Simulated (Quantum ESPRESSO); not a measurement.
# CdS (Greenockite) under biaxial strain, [001] free, part 2 of 3

How do the gap, the valleys and the masses of CdS (Greenockite) change in a film strained to its substrate, grown along [001]? The cell was relaxed beforehand at this level; its volume lies 1.4 % under that of the starting entry.

Quantum ESPRESSO 7.5; DFT PBEsol, scalar-relativistic, plane waves, GBRV ultrasoft pseudopotentials.

So far, gap (eV): step 4 (band edges, strain +0 %) 1.06; step 6 (strain -0.005) 1.05; step 8 (strain 0.005) 1.06.

The database entry behind the starting cell differs from later determinations by our own check (about 0.35 % long), so it need not match the best structure at ambient conditions.

## 9. Cell, strain -1 %

The cell differs from the one that the last finished run ended in (a 4.149 → 4.087 Å, b 4.149 → 4.087 Å, c 6.680 → 6.776 Å).

File relax.in:

```
&control
   calculation = 'relax'
   prefix = 'x'
   outdir = './tmp'
   pseudo_dir = './pseudo'
   tprnfor = .true.
   tstress = .true.
   forc_conv_thr = 1.5d-04
   etot_conv_thr = 1.0d-06
   nstep = 40
/
&system
   ibrav = 0
   nat = 4
   ntyp = 2
   ecutwfc = 40.0
   ecutrho = 240.0
   occupations = 'smearing'
   smearing = 'gaussian'
   degauss = 0.001
/
&electrons
   conv_thr = 1.0d-10
   mixing_beta = 0.7
   electron_maxstep = 100
/
&ions
/
ATOMIC_SPECIES
 Cd    112.4140  Cd.upf
 S      32.0600  S.upf
CELL_PARAMETERS angstrom
     4.086811760    0.000000000    0.000000000
    -2.043405880    3.539282805    0.000000000
     0.000000000    0.000000000    6.776339604
ATOMIC_POSITIONS crystal
 Cd     0.333333333   0.666666667  -0.000788717
 Cd     0.666666667   0.333333333   0.499211283
 S      0.333333333   0.666666667   0.375788717
 S      0.666666667   0.333333333   0.875788717
K_POINTS automatic
 6 6 4 0 0 0
```

Command:

```sh
$ OMP_NUM_THREADS=1 mpirun -n 4 pw.x -nk 4 -in relax.in > relax.out
```

Log:

```text
[banner, memory and clock lines left out]
Program PWSCF v.7.5

     Message from routine setup:
     using ibrav=0 with symmetry is DISCOURAGED, use correct ibrav instead

     G-vector sticks info

     bravais-lattice index     =            0
     lattice parameter (alat)  =       7.7230  a.u.
     unit-cell volume          =     661.4418 (a.u.)^3
     number of atoms/cell      =            4
     number of atomic types    =            2
[...]
(criteria: energy <  1.0E-06 Ry, force <  1.5E-04 Ry/Bohr)

     End of BFGS Geometry Optimization

     Final energy             =    -277.1731476013 Ry

     File ./tmp/x.bfgs deleted, as requested
Begin final coordinates

ATOMIC_POSITIONS (crystal)
[...]
S                0.3333333330        0.6666666670        0.3735155023
S                0.6666666670        0.3333333330        0.8735155023
End final coordinates

     XML data file, charge density, pseudopotentials, collected wavefunctions
[key lines of the parts left out:]
!    total energy              =    -277.17314760 Ry
the Fermi energy is     6.6895 ev
convergence has been achieved in   6 iterations
```

It took 48 s on 4 MPI ranks of Arm Neoverse V1, shared host; peak memory 0.13 GiB; 3.2 min of CPU time.

Relaxation path:

```
step  energy less that of the first step (eV)  largest force (eV/Å)
   1                                   0.0000                0.1474
   2                                  -0.0016                0.1202
   3                                  -0.0030                0.0891
   4                                  -0.0043                0.0407
   5                                  -0.0046                0.0017
   6                                  -0.0046                0.0000
```

The atoms that moved most (Å):

| atom | dx | dy | dz | length |
| --- | --- | --- | --- | --- |
| S4 | 0.000 | 0.000 | -0.015 | 0.015 |
| Cd1 | 0.000 | 0.000 | 0.015 | 0.015 |
| Cd2 | 0.000 | 0.000 | 0.015 | 0.015 |
| S3 | 0.000 | 0.000 | -0.015 | 0.015 |

With a free strain of +0.93 %, built into this cell, the stress on the free axis is gone.

## 10. Band edges, strain -1 %

File bands.in:

```
&control
  verbosity = 'high'
   calculation = 'bands'
   prefix = 'x'
   outdir = './tmp'
   pseudo_dir = './pseudo'
/
&system
  nbnd = 28
   ibrav = 0
   nat = 4
   ntyp = 2
   ecutwfc = 40.0
   ecutrho = 240.0
   occupations = 'smearing'
   smearing = 'gaussian'
   degauss = 0.001
/
&electrons
  diago_full_acc = .true.
  diago_thr_init = 1.0d-9
   conv_thr = 1.0d-10
   mixing_beta = 0.7
   electron_maxstep = 100
/
ATOMIC_SPECIES
 Cd    112.4140  Cd.upf
 S      32.0600  S.upf
CELL_PARAMETERS angstrom
     4.086811760    0.000000000    0.000000000
    -2.043405880    3.539282805    0.000000000
     0.000000000    0.000000000    6.776339604
ATOMIC_POSITIONS crystal
 Cd     0.333333333   0.666666667   0.001484498
 Cd     0.666666667   0.333333333   0.501484498
 S      0.333333333   0.666666667   0.373515502
 S      0.666666667   0.333333333   0.873515502
K_POINTS crystal
 106
   0.000000000  0.000000000  0.000000000 1
   0.005203490 -0.002601745  0.000000000 1
   0.000000000  0.004506355  0.000000000 1
   0.000000000  0.000000000  0.008627904 1
   0.003679423  0.001346762  0.000000000 1
   0.003679423 -0.005026186  0.000000000 1
   0.003679423 -0.001839712  0.006100849 1
   0.003679423 -0.001839712 -0.006100849 1
      [... 98 more points cut here ...]
```

Command:

```sh
$ OMP_NUM_THREADS=1 mpirun -n 4 pw.x -nk 4 -in bands.in > bands.out
```

Log:

```text
[banner, memory and clock lines left out]
Program PWSCF v.7.5

     Atomic positions and unit cell read from directory:
     ./tmp/x.save/

     Message from routine setup:
     using ibrav=0 with symmetry is DISCOURAGED, use correct ibrav instead

     G-vector sticks info

     bravais-lattice index     =            0
     lattice parameter (alat)  =       7.7230  a.u.
     unit-cell volume          =     661.4418 (a.u.)^3
     number of atoms/cell      =            4
     number of atomic types    =            2
     number of electrons       =        36.00
[...]
13.1976  13.1983  15.5364  15.5388

          k = 0.0000 0.0052 0.0000 (  2791 PWs)   bands (ev):

[...]
13.1976  13.1983  15.5364  15.5388

          k = 0.0000 0.0000 0.0052 (  2791 PWs)   bands (ev):

[...]
13.1974  13.1974  15.5400  15.5400

     [... levels at further points cut ...]
          k = 0.0113-0.0113-0.0113 (  2802 PWs)   bands (ev):

[...]
-1.6159  -1.5245  -1.5240  -1.2021   1.0678   4.9146   4.9214   5.5756
     5.6886   5.7047   6.7743   8.4922  12.0839  12.1013  12.1353  13.1328
    13.1951  13.2002  15.5150  15.5371

     XML data file, pseudopotentials, collected wavefunctions
```

It took 32 s on 4 MPI ranks; peak memory 0.13 GiB; 2.2 min of CPU time.

Principal masses from central differences at 0.008 and 0.03 1/Å; none where several bands meet, where no mass tensor could be fitted or where the gap at the point is too small for a parabola; 0.04 and 0.08 1/Å away from Γ, extrapolated to zero step, since the plane-wave count jumps with k. Band extrema:

```
      band  point  k1  k2  k3  valleys in the zone  degeneracy  E - E_VBM (eV)  direct gap there (eV)  m1 (m_e)  m2 (m_e)  m3 (m_e)  DOS mass of one valley (m_e)  conductivity mass (m_e)  non-parabolicity (1/eV)
conduction      Γ   0   0   0                    1           1           1.039                  1.039     0.109      0.12      0.12                         0.116                    0.116                     0.89
   valence      Γ   0   0   0                    1           2               0                  1.039         -         -         -                             -                        -                        -
```

The gap is 1.039 eV, -18 meV against the first member of the series.

## 11. Cell, strain +1 %

The cell differs from the one that the last finished run ended in (a 4.087 → 4.169 Å, b 4.087 → 4.169 Å, c 6.776 → 6.648 Å).

Changes to relax.in since step 9:

```diff
@@ -32,5 +32,5 @@
 CELL_PARAMETERS angstrom
-     4.086811760    0.000000000    0.000000000
-    -2.043405880    3.539282805    0.000000000
-     0.000000000    0.000000000    6.776339604
+     4.169373614    0.000000000    0.000000000
+    -2.084686807    3.610783467    0.000000000
+     0.000000000    0.000000000    6.647685489
 ATOMIC_POSITIONS crystal
```

Command:

```sh
$ OMP_NUM_THREADS=1 mpirun -n 4 pw.x -nk 4 -in relax.in > relax.out
```

Log:

```text
[banner, memory and clock lines left out]
Program PWSCF v.7.5

     Message from routine setup:
     using ibrav=0 with symmetry is DISCOURAGED, use correct ibrav instead

     G-vector sticks info

     bravais-lattice index     =            0
     lattice parameter (alat)  =       7.8790  a.u.
     unit-cell volume          =     675.3662 (a.u.)^3
     number of atoms/cell      =            4
     number of atomic types    =            2
[...]
(criteria: energy <  1.0E-06 Ry, force <  1.5E-04 Ry/Bohr)

     End of BFGS Geometry Optimization

     Final energy             =    -277.1733122181 Ry

     File ./tmp/x.bfgs deleted, as requested
Begin final coordinates

ATOMIC_POSITIONS (crystal)
[...]
S                0.3333333330        0.6666666670        0.3781422266
S                0.6666666670        0.3333333330        0.8781422266
End final coordinates

     XML data file, charge density, pseudopotentials, collected wavefunctions
[key lines of the parts left out:]
!    total energy              =    -277.17331222 Ry
the Fermi energy is     5.7965 ev
convergence has been achieved in   7 iterations
```

Elapsed: 50 s, on 4 MPI ranks; peak memory 0.13 GiB; 3.3 min of CPU time.

With a free strain of -0.99 %, built into this cell, the stress on the free axis is gone.

## 12. Band edges, strain +1 %

File bands.in:

```
&control
  verbosity = 'high'
   calculation = 'bands'
   prefix = 'x'
   outdir = './tmp'
   pseudo_dir = './pseudo'
/
&system
  nbnd = 28
   ibrav = 0
   nat = 4
   ntyp = 2
   ecutwfc = 40.0
   ecutrho = 240.0
   occupations = 'smearing'
   smearing = 'gaussian'
   degauss = 0.001
/
&electrons
  diago_full_acc = .true.
  diago_thr_init = 1.0d-9
   conv_thr = 1.0d-10
   mixing_beta = 0.7
   electron_maxstep = 100
/
ATOMIC_SPECIES
 Cd    112.4140  Cd.upf
 S      32.0600  S.upf
CELL_PARAMETERS angstrom
     4.169373614    0.000000000    0.000000000
    -2.084686807    3.610783467    0.000000000
     0.000000000    0.000000000    6.647685489
ATOMIC_POSITIONS crystal
 Cd     0.333333333   0.666666667  -0.003142227
 Cd     0.666666667   0.333333333   0.496857773
 S      0.333333333   0.666666667   0.378142227
 S      0.666666667   0.333333333   0.878142227
K_POINTS crystal
 106
   0.000000000  0.000000000  0.000000000 1
   0.005308611 -0.002654306  0.000000000 1
   0.000000000  0.004597392  0.000000000 1
   0.000000000  0.000000000  0.008464096 1
   0.003753755  0.001373970  0.000000000 1
   0.003753755 -0.005127725  0.000000000 1
   0.003753755 -0.001876878  0.005985020 1
   0.003753755 -0.001876878 -0.005985020 1
      [... 98 more points cut here ...]
```

Command:

```sh
$ OMP_NUM_THREADS=1 mpirun -n 4 pw.x -nk 4 -in bands.in > bands.out
```

Log:

```text
[banner, memory and clock lines left out]
Program PWSCF v.7.5

     Atomic positions and unit cell read from directory:
     ./tmp/x.save/

     Message from routine setup:
     using ibrav=0 with symmetry is DISCOURAGED, use correct ibrav instead

     G-vector sticks info

     bravais-lattice index     =            0
     lattice parameter (alat)  =       7.8790  a.u.
     unit-cell volume          =     675.3662 (a.u.)^3
     number of atoms/cell      =            4
     number of atomic types    =            2
     number of electrons       =        36.00
[...]
12.7948  13.0581  15.1241  15.1265

          k = 0.0000 0.0053 0.0000 (  2863 PWs)   bands (ev):

[...]
12.7948  13.0581  15.1241  15.1265

          k = 0.0000 0.0000 0.0053 (  2863 PWs)   bands (ev):

[...]
12.7939  13.0575  15.1277  15.1277

     [... levels at further points cut ...]
          k = 0.0115-0.0115-0.0115 (  2863 PWs)   bands (ev):

[...]
-1.8359  -1.7365  -1.7360  -1.3727   1.0395   4.5865   4.5935   5.3634
     5.3877   5.3939   6.4853   7.9152  11.6527  11.6648  12.2402  12.7861
    12.7968  13.0518  15.1031  15.1248

     XML data file, pseudopotentials, collected wavefunctions
```

Run time: 33 s. Hardware: 4 MPI ranks; peak memory 0.13 GiB; 2.2 min of CPU time.

Principal masses from central differences at 0.008 and 0.03 1/Å; none where several bands meet, where no mass tensor could be fitted or where the gap at the point is too small for a parabola; 0.04 and 0.08 1/Å away from Γ, extrapolated to zero step, since the plane-wave count jumps with k; none for the valence maximum, since another band lies close below it and the curvature changes within a few kT or between the two step lengths. Band extrema:

| band | point | k1 | k2 | k3 | valleys in the zone | degeneracy | E - E_VBM (eV) | direct gap there (eV) | m1 (m_e) | m2 (m_e) | m3 (m_e) | DOS mass of one valley (m_e) | conductivity mass (m_e) | non-parabolicity (1/eV) |
| --- | --- | --- | --- | --- | --- | --- | --- | --- | --- | --- | --- | --- | --- | --- |
| conduction | Γ | 0 | 0 | 0 | 1 | 1 | 1.057 | 1.057 | 0.111 | 0.116 | 0.116 | 0.115 | 0.115 | 0.9 |
| valence | Γ | 0 | 0 | 0 | 1 | 1 | 0 | 1.057 | - | - | - | - | - | - |

The gap is 1.057 eV, -0 meV against the first member of the series.

## 13. Cell, strain -1.5 %

The cell differs from the one that the last finished run ended in (a 4.169 → 4.066 Å, b 4.169 → 4.066 Å, c 6.648 → 6.808 Å).

Changes to relax.in since step 11:

```diff
@@ -32,5 +32,5 @@
 CELL_PARAMETERS angstrom
-     4.169373614    0.000000000    0.000000000
-    -2.084686807    3.610783467    0.000000000
-     0.000000000    0.000000000    6.647685489
+     4.066171297    0.000000000    0.000000000
+    -2.033085648    3.521407639    0.000000000
+     0.000000000    0.000000000    6.808386420
 ATOMIC_POSITIONS crystal
```

Command:

```sh
$ OMP_NUM_THREADS=1 mpirun -n 4 pw.x -nk 4 -in relax.in > relax.out
```

Log:

```text
[banner, memory and clock lines left out]
Program PWSCF v.7.5

     Message from routine setup:
     using ibrav=0 with symmetry is DISCOURAGED, use correct ibrav instead

     G-vector sticks info

     bravais-lattice index     =            0
     lattice parameter (alat)  =       7.6840  a.u.
     unit-cell volume          =     657.8741 (a.u.)^3
     number of atoms/cell      =            4
     number of atomic types    =            2
[...]
(criteria: energy <  1.0E-06 Ry, force <  1.5E-04 Ry/Bohr)

     End of BFGS Geometry Optimization

     Final energy             =    -277.1725603896 Ry

     File ./tmp/x.bfgs deleted, as requested
Begin final coordinates

ATOMIC_POSITIONS (crystal)
[...]
S                0.3333333330        0.6666666670        0.3723613057
S                0.6666666670        0.3333333330        0.8723613057
End final coordinates

     XML data file, charge density, pseudopotentials, collected wavefunctions
[key lines of the parts left out:]
!    total energy              =    -277.17256039 Ry
the Fermi energy is     6.7599 ev
convergence has been achieved in   6 iterations
```

It took 48 s on 4 MPI ranks; peak memory 0.13 GiB.

With a free strain of +1.41 %, built into this cell, the stress on the free axis is gone.

## 14. Band edges, strain -1.5 %

File bands.in:

```
&control
  verbosity = 'high'
   calculation = 'bands'
   prefix = 'x'
   outdir = './tmp'
   pseudo_dir = './pseudo'
/
&system
  nbnd = 28
   ibrav = 0
   nat = 4
   ntyp = 2
   ecutwfc = 40.0
   ecutrho = 240.0
   occupations = 'smearing'
   smearing = 'gaussian'
   degauss = 0.001
/
&electrons
  diago_full_acc = .true.
  diago_thr_init = 1.0d-9
   conv_thr = 1.0d-10
   mixing_beta = 0.7
   electron_maxstep = 100
/
ATOMIC_SPECIES
 Cd    112.4140  Cd.upf
 S      32.0600  S.upf
CELL_PARAMETERS angstrom
     4.066171297    0.000000000    0.000000000
    -2.033085648    3.521407639    0.000000000
     0.000000000    0.000000000    6.808386420
ATOMIC_POSITIONS crystal
 Cd     0.333333333   0.666666667   0.002638694
 Cd     0.666666667   0.333333333   0.502638694
 S      0.333333333   0.666666667   0.372361306
 S      0.666666667   0.333333333   0.872361306
K_POINTS crystal
 106
   0.000000000  0.000000000  0.000000000 1
   0.005177210 -0.002588605  0.000000000 1
   0.000000000  0.004483595  0.000000000 1
   0.000000000  0.000000000  0.008668707 1
   0.003660840  0.001339961  0.000000000 1
   0.003660840 -0.005000801  0.000000000 1
   0.003660840 -0.001830420  0.006129701 1
   0.003660840 -0.001830420 -0.006129701 1
      [... 98 more points cut here ...]
```

Command:

```sh
$ OMP_NUM_THREADS=1 mpirun -n 4 pw.x -nk 4 -in bands.in > bands.out
```

Log:

```text
[banner, memory and clock lines left out]
Program PWSCF v.7.5

     Atomic positions and unit cell read from directory:
     ./tmp/x.save/

     Message from routine setup:
     using ibrav=0 with symmetry is DISCOURAGED, use correct ibrav instead

     G-vector sticks info

     bravais-lattice index     =            0
     lattice parameter (alat)  =       7.6840  a.u.
     unit-cell volume          =     657.8741 (a.u.)^3
     number of atoms/cell      =            4
     number of atomic types    =            2
     number of electrons       =        36.00
[...]
13.3056  13.3065  15.6443  15.6468

          k = 0.0000 0.0052 0.0000 (  2791 PWs)   bands (ev):

[...]
13.3056  13.3065  15.6443  15.6468

          k = 0.0000 0.0000 0.0052 (  2791 PWs)   bands (ev):

[...]
13.3056  13.3056  15.6479  15.6479

     [... levels at further points cut ...]
          k = 0.0112-0.0112-0.0112 (  2791 PWs)   bands (ev):

[...]
-1.5590  -1.4694  -1.4689  -1.1588   1.0759   5.0008   5.0076   5.6207
     5.7722   5.7886   6.8446   8.6419  12.1144  12.2084  12.2176  13.1596
    13.3003  13.3085  15.6227  15.6450

     XML data file, pseudopotentials, collected wavefunctions
```

Elapsed: 31 s, on 4 MPI ranks; peak memory 0.13 GiB; 2.1 min of CPU time.

Principal masses from central differences at 0.008 and 0.03 1/Å; none where several bands meet, where no mass tensor could be fitted or where the gap at the point is too small for a parabola; 0.04 and 0.08 1/Å away from Γ, extrapolated to zero step, since the plane-wave count jumps with k. Band extrema:

```csv
band,point,k1,k2,k3,valleys in the zone,degeneracy,E - E_VBM (eV),direct gap there (eV),m1 (m_e),m2 (m_e),m3 (m_e),DOS mass of one valley (m_e),conductivity mass (m_e),non-parabolicity (1/eV)
conduction,Γ,0,0,0,1,1,1.025,1.025,0.108,0.12,0.12,0.116,0.116,0.89
valence,Γ,0,0,0,1,2,0,1.025,-,-,-,-,-,-
```

The gap is 1.025 eV, -32 meV against the first member of the series.

## 15. Cell, strain +1.5 %

The cell differs from the one that the last finished run ended in (a 4.066 → 4.190 Å, b 4.066 → 4.190 Å, c 6.808 → 6.615 Å).

Changes to relax.in since step 13:

```diff
@@ -32,5 +32,5 @@
 CELL_PARAMETERS angstrom
-     4.066171297    0.000000000    0.000000000
-    -2.033085648    3.521407639    0.000000000
-     0.000000000    0.000000000    6.808386420
+     4.190014077    0.000000000    0.000000000
+    -2.095007039    3.628658633    0.000000000
+     0.000000000    0.000000000    6.615105130
 ATOMIC_POSITIONS crystal
```

Command:

```sh
$ OMP_NUM_THREADS=1 mpirun -n 4 pw.x -nk 4 -in relax.in > relax.out
```

Log:

```text
[banner, memory and clock lines left out]
Program PWSCF v.7.5

     Message from routine setup:
     using ibrav=0 with symmetry is DISCOURAGED, use correct ibrav instead

     G-vector sticks info

     bravais-lattice index     =            0
     lattice parameter (alat)  =       7.9180  a.u.
     unit-cell volume          =     678.7267 (a.u.)^3
     number of atoms/cell      =            4
     number of atomic types    =            2
[...]
(criteria: energy <  1.0E-06 Ry, force <  1.5E-04 Ry/Bohr)

     End of BFGS Geometry Optimization

     Final energy             =    -277.1728212263 Ry

     File ./tmp/x.bfgs deleted, as requested
Begin final coordinates

ATOMIC_POSITIONS (crystal)
[...]
S                0.3333333330        0.6666666670        0.3793058588
S                0.6666666670        0.3333333330        0.8793058588
End final coordinates

     XML data file, charge density, pseudopotentials, collected wavefunctions
[key lines of the parts left out:]
!    total energy              =    -277.17282123 Ry
the Fermi energy is     5.7298 ev
convergence has been achieved in   6 iterations
```

Wall time 51 s (4 MPI ranks); peak memory 0.13 GiB; 3.4 min of CPU time.

With a free strain of -1.47 %, built into this cell, the stress on the free axis is gone.

(Continued in part 3 of 3.)

[Launcher and loader lines and one remark on files are left out of these logs.]

[Logs are printed without paths, hosts, clocks, repeated set-up lines and the standing remarks that a program may print on its own settings, such as how far it seeks lower states.]

[Hosts, paths, dates, database ids (printed as entryN), source tags and the programs' standing remarks are cut or masked in the printed files.]
